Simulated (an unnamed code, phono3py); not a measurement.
# CaF2 (Fluorite, Fm-3m): solver, mesh and scattering choices in phono3py, part 2 of 5

Aim: with force constants in hand, see how mesh, solver, isotopes and boundaries change the conductivity of CaF2 (Fluorite).

Experimental results on record:
- thermal conductivity 9.76 W/m/K near room temperature (given in “Predicting the lattice thermal conductivity of solids by solving the Boltzmann transport equation: AFLOW - AAPL an automated, accurate and efficient framework”, 2017, arXiv:1611.05481)

phono3py 4.10.0; DFT LDA, scalar-relativistic, plane waves, PAW; phono3py on the unnamed code's force constants.

So far, κ at 300 K (W/m/K): step 2 (relaxation-time solution) 14.4; step 4 (isotopes none) 14.6; step 5 (q-mesh of the transport sums 5×5×5) 11.1.

## 6. Another q-mesh, third order supercell 3×3×3, supercell 6×6×6 (run 2)

The q-mesh of the transport sums changes, with the same scattering terms.

The input, phono3py.yaml:

```yaml
phono3py:
  version: "4.10.0"
  frequency_unit_conversion_factor: 15.633302
  symmetry_tolerance: 1.00000e-05

physical_unit:
  atomic_mass: "AMU"
  length: "angstrom"

space_group:
  type: "Fm-3m"
  number: 225
  Hall_symbol: "-F 4 2 3"

primitive_matrix:
- [  1.000000000000000,  0.000000000000000,  0.000000000000000 ]
- [  0.000000000000000,  1.000000000000000,  0.000000000000000 ]
- [  0.000000000000000,  0.000000000000000,  1.000000000000000 ]

supercell_matrix:
- [   3,   0,   0 ]
- [   0,   3,   0 ]
- [   0,   0,   3 ]

# [primitive_cell block left out]
unit_cell:
  lattice:
  - [     0.000000000000000,     2.662982347800000,     2.662982347800000 ] # a
  - [     2.662982347800000,     0.000000000000000,     2.662982347800000 ] # b
  - [     2.662982347800000,     2.662982347800000,     0.000000000000000 ] # c
  points:
  - symbol: Ca # 1
    coordinates: [  0.000000000000000,  0.000000000000000,  0.000000000000000 ]
    mass: 40.078000
    reduced_to: 1
  - symbol: F # 2
    coordinates: [  0.250000000000000,  0.250000000000000,  0.250000000000000 ]
    mass: 18.998403
    reduced_to: 2
  - symbol: F # 3
    coordinates: [  0.750000000000000,  0.750000000000000,  0.750000000000000 ]
    mass: 18.998403
    reduced_to: 3

# [supercell block left out]
phonon_supercell_matrix:
- [   6,   0,   0 ]
- [   0,   6,   0 ]
- [   0,   0,   6 ]

# [phonon_primitive_cell block left out]
# [phonon_supercell block left out]
nac:
  born_effective_charge:
  - # 1 (Ca)
    - [  2.380646488615054,  0.000000000000000,  0.000000000000000 ]
    - [  0.000000000000000,  2.380646488615054,  0.000000000000000 ]
    - [  0.000000000000000,  0.000000000000000,  2.380646488615054 ]
  - # 2 (F)
    - [ -1.190323244307527,  0.000000000000000,  0.000000000000000 ]
    - [  0.000000000000000, -1.190323244307527,  0.000000000000000 ]
    - [  0.000000000000000,  0.000000000000000, -1.190323244307527 ]
  - # 3 (F)
    - [ -1.190323244307527,  0.000000000000000,  0.000000000000000 ]
    - [  0.000000000000000, -1.190323244307527,  0.000000000000000 ]
    - [  0.000000000000000,  0.000000000000000, -1.190323244307527 ]
  dielectric_constant:
    - [  2.369497938659222,  0.000000000000000,  0.000000000000000 ]
    - [  0.000000000000000,  2.369497938659222,  0.000000000000000 ]
    - [  0.000000000000000,  0.000000000000000,  2.369497938659222 ]
  unit_conversion_factor: 14.399645
```

Launch:

```bash
> phono3py phono3py.yaml --mesh 7 7 7 --br --isotope --ts 100 300 600
```

What it wrote:

```text
[banner, memory and clock lines left out]
Rust backend (phonors) using rayon (16 threads).
Running in phono3py.load mode.
Spglib version 2.8.0
----------------------------- General settings -----------------------------
Run mode: conductivity-RTA
HDF5 data compression filter: gzip
Crystal structure was read from "phono3py.yaml".
Supercell (dim): [3 3 3]
Phonon supercell (dim-fc2): [6 6 6]
Primitive matrix:
  [1. 0. 0.]
  [0. 1. 0.]
  [0. 0. 1.]
Spacegroup: Fm-3m (225)
Use -v option to watch primitive cell, unit cell, and supercell structures.
[...]
10.808   (   7.132    6.599    0.000)    9.717
  11.695   (   1.538   -3.468   -0.000)    3.794
=================== End of collection of collisions ===================
----------- Thermal conductivity (W/m-k) with tetrahedron method -----------
#  T(K)        xx         yy         zz         yz         xz         xy
  100.0      45.132     45.132     45.132      0.000     -0.000     -0.000
  300.0      12.780     12.780     12.780      0.000     -0.000     -0.000
  600.0       6.400      6.400      6.400      0.000     -0.000     -0.000

Thermal conductivity related properties were written into
"kappa-m777.hdf5".
Summary of calculation was written in "phono3py.yaml".
```

Run time: 7.6 s. Hardware: 16 threads of Arm Neoverse N1, shared host; peak memory 0.43 GiB; 12 s of CPU time.

W/m/K. Kappa, by row:

| T (K) | xx | yy | zz | yz | xz | xy |
| --- | --- | --- | --- | --- | --- | --- |
| 100 | 45.13 | 45.13 | 45.13 | 0 | 0 | 0 |
| 300 | 12.78 | 12.78 | 12.78 | 0 | 0 | 0 |
| 600 | 6.4 | 6.4 | 6.4 | 0 | 0 | 0 |

κ at 300 K goes from 14.4 in the base run to 12.8 W/(m K).

## 7. Another q-mesh, third order supercell 3×3×3, supercell 6×6×6 (run 3)

The q-mesh of the transport sums changes, with the same scattering terms.

phono3py.yaml is that of step 6.

Launch:

```bash
> phono3py phono3py.yaml --mesh 11 11 11 --br --isotope --ts 100 300 600
```

What it wrote:

```text
[banner, memory and clock lines left out]
Rust backend (phonors) using rayon (16 threads).
Running in phono3py.load mode.
Spglib version 2.8.0
----------------------------- General settings -----------------------------
Run mode: conductivity-RTA
HDF5 data compression filter: gzip
Crystal structure was read from "phono3py.yaml".
Supercell (dim): [3 3 3]
Phonon supercell (dim-fc2): [6 6 6]
Primitive matrix:
  [1. 0. 0.]
  [0. 1. 0.]
  [0. 0. 1.]
Spacegroup: Fm-3m (225)
Use -v option to watch primitive cell, unit cell, and supercell structures.
[...]
10.890   (   4.285    4.105    0.000)    5.934
  11.691   (   0.797   -2.682   -0.000)    2.797
=================== End of collection of collisions ===================
----------- Thermal conductivity (W/m-k) with tetrahedron method -----------
#  T(K)        xx         yy         zz         yz         xz         xy
  100.0      51.333     51.333     51.333      0.000     -0.000     -0.000
  300.0      13.599     13.599     13.599      0.000     -0.000     -0.000
  600.0       6.773      6.773      6.773      0.000     -0.000     -0.000

Thermal conductivity related properties were written into
"kappa-m111111.hdf5".
Summary of calculation was written in "phono3py.yaml".
```

Run time: 11 s. Hardware: 16 threads; peak memory 0.43 GiB.

W/m/K. Kappa, by row:

| T (K) | xx | yy | zz | yz | xz | xy |
| --- | --- | --- | --- | --- | --- | --- |
| 100 | 51.33 | 51.33 | 51.33 | 0 | 0 | 0 |
| 300 | 13.6 | 13.6 | 13.6 | 0 | 0 | 0 |
| 600 | 6.773 | 6.773 | 6.773 | 0 | 0 | 0 |

κ at 300 K goes from 14.4 in the base run to 13.6 W/(m K).

## 8. Another q-mesh, third order supercell 3×3×3, supercell 6×6×6 (run 4)

The q-mesh of the transport sums changes, with the same scattering terms.

phono3py.yaml is that of step 7.

Launch:

```bash
> phono3py phono3py.yaml --mesh 15 15 15 --br --isotope --ts 100 300 600
```

What it wrote:

```text
[banner, memory and clock lines left out]
Rust backend (phonors) using rayon (16 threads).
Running in phono3py.load mode.
Spglib version 2.8.0
----------------------------- General settings -----------------------------
Run mode: conductivity-RTA
HDF5 data compression filter: gzip
Crystal structure was read from "phono3py.yaml".
Supercell (dim): [3 3 3]
Phonon supercell (dim-fc2): [6 6 6]
Primitive matrix:
  [1. 0. 0.]
  [0. 1. 0.]
  [0. 0. 1.]
Spacegroup: Fm-3m (225)
Use -v option to watch primitive cell, unit cell, and supercell structures.
[...]
10.914   (   3.036    2.948    0.000)    4.231
  11.688   (   0.482   -2.137   -0.000)    2.191
=================== End of collection of collisions ===================
----------- Thermal conductivity (W/m-k) with tetrahedron method -----------
#  T(K)        xx         yy         zz         yz         xz         xy
  100.0      53.272     53.272     53.272      0.000     -0.000     -0.000
  300.0      14.084     14.084     14.084      0.000     -0.000     -0.000
  600.0       7.017      7.017      7.017      0.000     -0.000     -0.000

Thermal conductivity related properties were written into
"kappa-m151515.hdf5".
Summary of calculation was written in "phono3py.yaml".
```

Wall time 28 s (16 threads); peak memory 0.43 GiB.

κ at 300 K goes from 14.4 in the base run to 14.1 W/(m K).

## 9. Another q-mesh, third order supercell 3×3×3, supercell 6×6×6 (run 5)

The q-mesh of the transport sums changes, with the same scattering terms.

phono3py.yaml is that of step 8.

Launch:

```bash
> phono3py phono3py.yaml --mesh 19 19 19 --br --isotope --ts 100 300 600
```

What it wrote:

```text
[banner, memory and clock lines left out]
Rust backend (phonors) using rayon (16 threads).
Running in phono3py.load mode.
Spglib version 2.8.0
----------------------------- General settings -----------------------------
Run mode: conductivity-RTA
HDF5 data compression filter: gzip
Crystal structure was read from "phono3py.yaml".
Supercell (dim): [3 3 3]
Phonon supercell (dim-fc2): [6 6 6]
Primitive matrix:
  [1. 0. 0.]
  [0. 1. 0.]
  [0. 0. 1.]
Spacegroup: Fm-3m (225)
Use -v option to watch primitive cell, unit cell, and supercell structures.
[...]
10.925   (   2.345    2.292    0.000)    3.279
  11.687   (   0.324   -1.768   -0.000)    1.797
=================== End of collection of collisions ===================
----------- Thermal conductivity (W/m-k) with tetrahedron method -----------
#  T(K)        xx         yy         zz         yz         xz         xy
  100.0      55.330     55.330     55.330      0.000     -0.000     -0.000
  300.0      14.467     14.467     14.467      0.000     -0.000     -0.000
  600.0       7.203      7.203      7.203      0.000     -0.000     -0.000

Thermal conductivity related properties were written into
"kappa-m191919.hdf5".
Summary of calculation was written in "phono3py.yaml".
```

The job ended after 89 s (16 threads; peak memory 0.43 GiB; 21 min of CPU time).

κ at 300 K goes from 14.4 in the base run to 14.5 W/(m K).

## 10. Another q-mesh, third order supercell 3×3×3, supercell 6×6×6 (run 6)

The q-mesh of the transport sums changes, with the same scattering terms.

phono3py.yaml is that of step 9.

Launch:

```bash
> phono3py phono3py.yaml --mesh 23 23 23 --br --isotope --ts 100 300 600
```

What it wrote:

```text
[banner, memory and clock lines left out]
Rust backend (phonors) using rayon (16 threads).
Running in phono3py.load mode.
Spglib version 2.8.0
----------------------------- General settings -----------------------------
Run mode: conductivity-RTA
HDF5 data compression filter: gzip
Crystal structure was read from "phono3py.yaml".
Supercell (dim): [3 3 3]
Phonon supercell (dim-fc2): [6 6 6]
Primitive matrix:
  [1. 0. 0.]
  [0. 1. 0.]
  [0. 0. 1.]
Spacegroup: Fm-3m (225)
Use -v option to watch primitive cell, unit cell, and supercell structures.
[...]
10.930   (   1.909    1.872    0.000)    2.673
  11.686   (   0.233   -1.505   -0.000)    1.523
=================== End of collection of collisions ===================
----------- Thermal conductivity (W/m-k) with tetrahedron method -----------
#  T(K)        xx         yy         zz         yz         xz         xy
  100.0      55.785     55.785     55.785      0.000     -0.000     -0.000
  300.0      14.560     14.560     14.560      0.000     -0.000     -0.000
  600.0       7.248      7.248      7.248      0.000     -0.000     -0.000

Thermal conductivity related properties were written into
"kappa-m232323.hdf5".
Summary of calculation was written in "phono3py.yaml".
```

Elapsed: 4.4 min, on 16 threads; peak memory 0.43 GiB; 66 min of CPU time.

κ at 300 K goes from 14.4 in the base run to 14.6 W/(m K).

## 11. Another q-mesh, third order supercell 3×3×3, supercell 6×6×6 (run 7)

The q-mesh of the transport sums changes, with the same scattering terms.

phono3py.yaml is that of step 10.

Launch:

```bash
> phono3py phono3py.yaml --mesh 29 29 29 --br --isotope --ts 100 300 600
```

What it wrote:

```text
[banner, memory and clock lines left out]
Rust backend (phonors) using rayon (16 threads).
Running in phono3py.load mode.
Spglib version 2.8.0
----------------------------- General settings -----------------------------
Run mode: conductivity-RTA
HDF5 data compression filter: gzip
Crystal structure was read from "phono3py.yaml".
Supercell (dim): [3 3 3]
Phonon supercell (dim-fc2): [6 6 6]
Primitive matrix:
  [1. 0. 0.]
  [0. 1. 0.]
  [0. 0. 1.]
Spacegroup: Fm-3m (225)
Use -v option to watch primitive cell, unit cell, and supercell structures.
[...]
10.935   (  -0.000    1.290    1.314)    1.841
  11.686   (   0.000   -1.536   -0.150)    1.543
=================== End of collection of collisions ===================
----------- Thermal conductivity (W/m-k) with tetrahedron method -----------
#  T(K)        xx         yy         zz         yz         xz         xy
  100.0      56.808     56.808     56.808      0.000     -0.000     -0.000
  300.0      14.728     14.728     14.728      0.000     -0.000     -0.000
  600.0       7.327      7.327      7.327      0.000     -0.000     -0.000

Thermal conductivity related properties were written into
"kappa-m292929.hdf5".
Summary of calculation was written in "phono3py.yaml".
```

Run time: 16 min. Hardware: 16 threads; peak memory 0.43 GiB.

W/m/K. Kappa, by row:

```
T (K)     xx     yy     zz  yz  xz  xy
  100  56.81  56.81  56.81   0   0   0
  300  14.73  14.73  14.73   0   0   0
  600  7.327  7.327  7.327   0   0   0
```

κ at 300 K goes from 14.4 in the base run to 14.7 W/(m K).

## 12. Mesh convergence

This step: DFT LDA, scalar-relativistic, plane waves, PAW (phono3py 4.10.0).

Series, by row:

```csv
mesh points along each axis,kappa at 100 K (W/m/K),kappa at 300 K (W/m/K),kappa at 600 K (W/m/K),seconds
5,36.66,11.07,5.571,7.28
7,45.13,12.78,6.4,7.59
11,51.33,13.6,6.773,10.74
15,53.27,14.08,7.017,28.05
19,55.33,14.47,7.203,88.95
23,55.78,14.56,7.248,262
29,56.81,14.73,7.327,989.6
```

## 13. Boundary scattering, third order supercell 3×3×3, supercell 6×6×6

A boundary term v/L is added to each rate, a simple model of grains or a thin sample.

This step: DFT LDA, scalar-relativistic, plane waves, PAW; phono3py on the unnamed code's force constants (phono3py 4.10.0).

phono3py.yaml is that of step 11.

Launch:

```bash
> phono3py phono3py.yaml --mesh 21 21 21 --br --isotope --boundary-mfp 0.1 --ts 100 150 200 300 400 500 600 800
```

What it wrote:

```text
[banner, memory and clock lines left out]
Rust backend (phonors) using rayon (16 threads).
Running in phono3py.load mode.
Spglib version 2.8.0
----------------------------- General settings -----------------------------
Run mode: conductivity-RTA
HDF5 data compression filter: gzip
Crystal structure was read from "phono3py.yaml".
Supercell (dim): [3 3 3]
Phonon supercell (dim-fc2): [6 6 6]
Primitive matrix:
  [1. 0. 0.]
  [0. 1. 0.]
  [0. 0. 1.]
Spacegroup: Fm-3m (225)
Use -v option to watch primitive cell, unit cell, and supercell structures.
NAC parameters were read from "phono3py.yaml".
fc3 was read from "fc3.hdf5".
fc2 was read from "fc2.hdf5".
----------------------------- Force constants ------------------------------
Max drift of fc3: -0.00000000 (xzx) -0.00000000 (xzx) -0.00000000 (xxz)
Max drift of fc2: -0.00000000 (zz) -0.00000000 (zz)
--------------------------- Calculation settings ---------------------------
Non-analytical term correction (NAC): True
NAC unit conversion factor:  14.39964
BZ integration: Tetrahedron-method
Temperature:  100.0  150.0  200.0  300.0  400.0 ... 800.0
Cutoff frequency: 0.01
Mesh sampling: [ 21 21 21 ]
Generating grid system ... [ 21 21 21 ]
fc3-r2q-transformation over three atoms: True
--------------------------- Phonon calculations ----------------------------
  PRB 50, 13035(R) (1994), PRB 55, 10355 (1997)
  G-cutoff distance: 1.24, Number of G-points: 307, Lambda: 0.20
Running harmonic phonon calculations...
-------------------- Lattice thermal conductivity (RTA) --------------------
Running heat capacity calculations...
Running velocity calculations...
Running isotope scattering calculations with tetrahedron method...
======================= Grid point 0 (1/286) =======================
q-point: ( 0.00  0.00  0.00)
Boundary mean free path (micrometer): 0.10000
Mass variance parameters: 2.98e-04 0.00e+00 0.00e+00
Number of triplets: 286
Frequency     group velocity (x, y, z)     |gv|
  -0.000   (   0.000    0.000    0.000)    0.000
   0.000   (   0.000    0.000    0.000)    0.000
   0.000   (   0.000    0.000    0.000)    0.000
   8.321   (   0.000    0.000    0.000)    0.000
   8.321   (   0.000    0.000    0.000)    0.000
   8.321   (   0.000    0.000    0.000)    0.000
  10.162   (   0.000    0.000    0.000)    0.000
  10.162   (   0.000    0.000    0.000)    0.000
  10.162   (   0.000    0.000    0.000)    0.000
======================= Grid point 1 (2/286) =======================
q-point: ( 0.05  0.00  0.00)
Boundary mean free path (micrometer): 0.10000
Mass variance parameters: 2.98e-04 0.00e+00 0.00e+00
Number of triplets: 891
Frequency     group velocity (x, y, z)     |gv|
   0.619   ( -22.942   22.942   22.942)   39.737
   0.619   ( -22.942   22.942   22.942)   39.737
   1.033   ( -38.431   38.431   38.431)   66.564
   8.323   (  -0.173    0.173    0.173)    0.300
   8.323   (  -0.173    0.173    0.173)    0.300
  10.147   (   1.143   -1.143   -1.143)    1.979
  10.148   (   1.049   -1.049   -1.049)    1.817
[...]
[283 grid points left out]
======================= Grid point 2458 (286/286) =======================
q-point: ( 0.71  0.48  0.24)
Boundary mean free path (micrometer): 0.10000
Mass variance parameters: 2.98e-04 0.00e+00 0.00e+00
Number of triplets: 2431
Frequency     group velocity (x, y, z)     |gv|
[...]
5.620   (  -0.000   -0.729   -2.192)    2.310
   6.127   (   0.000    0.374    8.670)    8.678
   7.792   (  -0.000   26.337   -0.117)   26.338
   8.019   (   0.000  -13.683   -7.676)   15.689
   8.749   (   0.000   17.315    1.135)   17.352
   8.956   (  -0.000  -27.356    1.003)   27.374
  10.930   (  -0.000    1.725    1.767)    2.470
  11.689   (   0.000   -2.212   -0.310)    2.233
=================== End of collection of collisions ===================
----------- Thermal conductivity (W/m-k) with tetrahedron method -----------
#  T(K)        xx         yy         zz         yz         xz         xy
  100.0      24.058     24.058     24.058      0.000     -0.000     -0.000
  150.0      19.742     19.742     19.742      0.000     -0.000     -0.000
  200.0      16.222     16.222     16.222      0.000     -0.000     -0.000
  300.0      11.790     11.790     11.790      0.000     -0.000     -0.000
  400.0       9.227      9.227      9.227      0.000     -0.000     -0.000
  500.0       7.576      7.576      7.576      0.000     -0.000     -0.000
  600.0       6.428      6.428      6.428      0.000     -0.000     -0.000
  800.0       4.935      4.935      4.935      0.000     -0.000     -0.000

Thermal conductivity related properties were written into
"kappa-m212121.hdf5".
Summary of calculation was written in "phono3py.yaml".
```

Elapsed: 2.5 min, on 16 threads; peak memory 0.43 GiB.

This step gave:

```yaml
kappa_at_300_k: 11.79 W/m/K
kappa_xx_yy_zz_at_300_k: 11.79, 11.79, 11.79 W/m/K
```

W/m/K. Kappa, by row:

```csv
T (K),xx,yy,zz,yz,xz,xy
100,24.06,24.06,24.06,0,0,0
150,19.74,19.74,19.74,0,0,0
200,16.22,16.22,16.22,0,0,0
300,11.79,11.79,11.79,0,0,0
400,9.227,9.227,9.227,0,0,0
500,7.576,7.576,7.576,0,0,0
600,6.428,6.428,6.428,0,0,0
800,4.935,4.935,4.935,0,0,0
```

κ at 300 K goes from 14.4 in the base run to 11.8 W/(m K).

## 14. Boundary scattering, third order supercell 3×3×3, supercell 6×6×6 (run 2)

A boundary term v/L is added to each rate, a simple model of grains or a thin sample.

phono3py.yaml is that of step 13.

Launch:

```bash
> phono3py phono3py.yaml --mesh 21 21 21 --br --isotope --boundary-mfp 100 --ts 100 150 200 300 400 500 600 800
```

What it wrote:

```text
[banner, memory and clock lines left out]
Rust backend (phonors) using rayon (16 threads).
Running in phono3py.load mode.
Spglib version 2.8.0
----------------------------- General settings -----------------------------
Run mode: conductivity-RTA
HDF5 data compression filter: gzip
Crystal structure was read from "phono3py.yaml".
Supercell (dim): [3 3 3]
Phonon supercell (dim-fc2): [6 6 6]
Primitive matrix:
  [1. 0. 0.]
  [0. 1. 0.]
  [0. 0. 1.]
Spacegroup: Fm-3m (225)
Use -v option to watch primitive cell, unit cell, and supercell structures.
[...]
----------- Thermal conductivity (W/m-k) with tetrahedron method -----------
#  T(K)        xx         yy         zz         yz         xz         xy
  100.0      54.966     54.966     54.966      0.000     -0.000     -0.000
  150.0      30.751     30.751     30.751      0.000     -0.000     -0.000
  200.0      22.080     22.080     22.080      0.000     -0.000     -0.000
[...]
600.0       7.188      7.188      7.188      0.000     -0.000     -0.000
  800.0       5.393      5.393      5.393      0.000     -0.000     -0.000

Thermal conductivity related properties were written into
"kappa-m212121.hdf5".
Summary of calculation was written in "phono3py.yaml".
```

Elapsed: 2.6 min, on 16 threads; peak memory 0.43 GiB; 38 min of CPU time.

This step gave:

```yaml
kappa_at_300_k: 14.43 W/m/K
kappa_xx_yy_zz_at_300_k: 14.43, 14.43, 14.43 W/m/K
```

κ at 300 K goes from 14.4 in the base run to 14.4 W/(m K).

(Part 2 of 5 ends here.)

[Logs are printed without paths, hosts, clocks, repeated set-up lines and the standing remarks that a program may print on its own settings, such as how far it seeks lower states.]

[Hosts, paths, dates, database ids (printed as entryN), source tags and the programs' standing remarks are cut or masked in the printed files.]

[A step with changed settings may run another functional than the one named; its input shows which.]
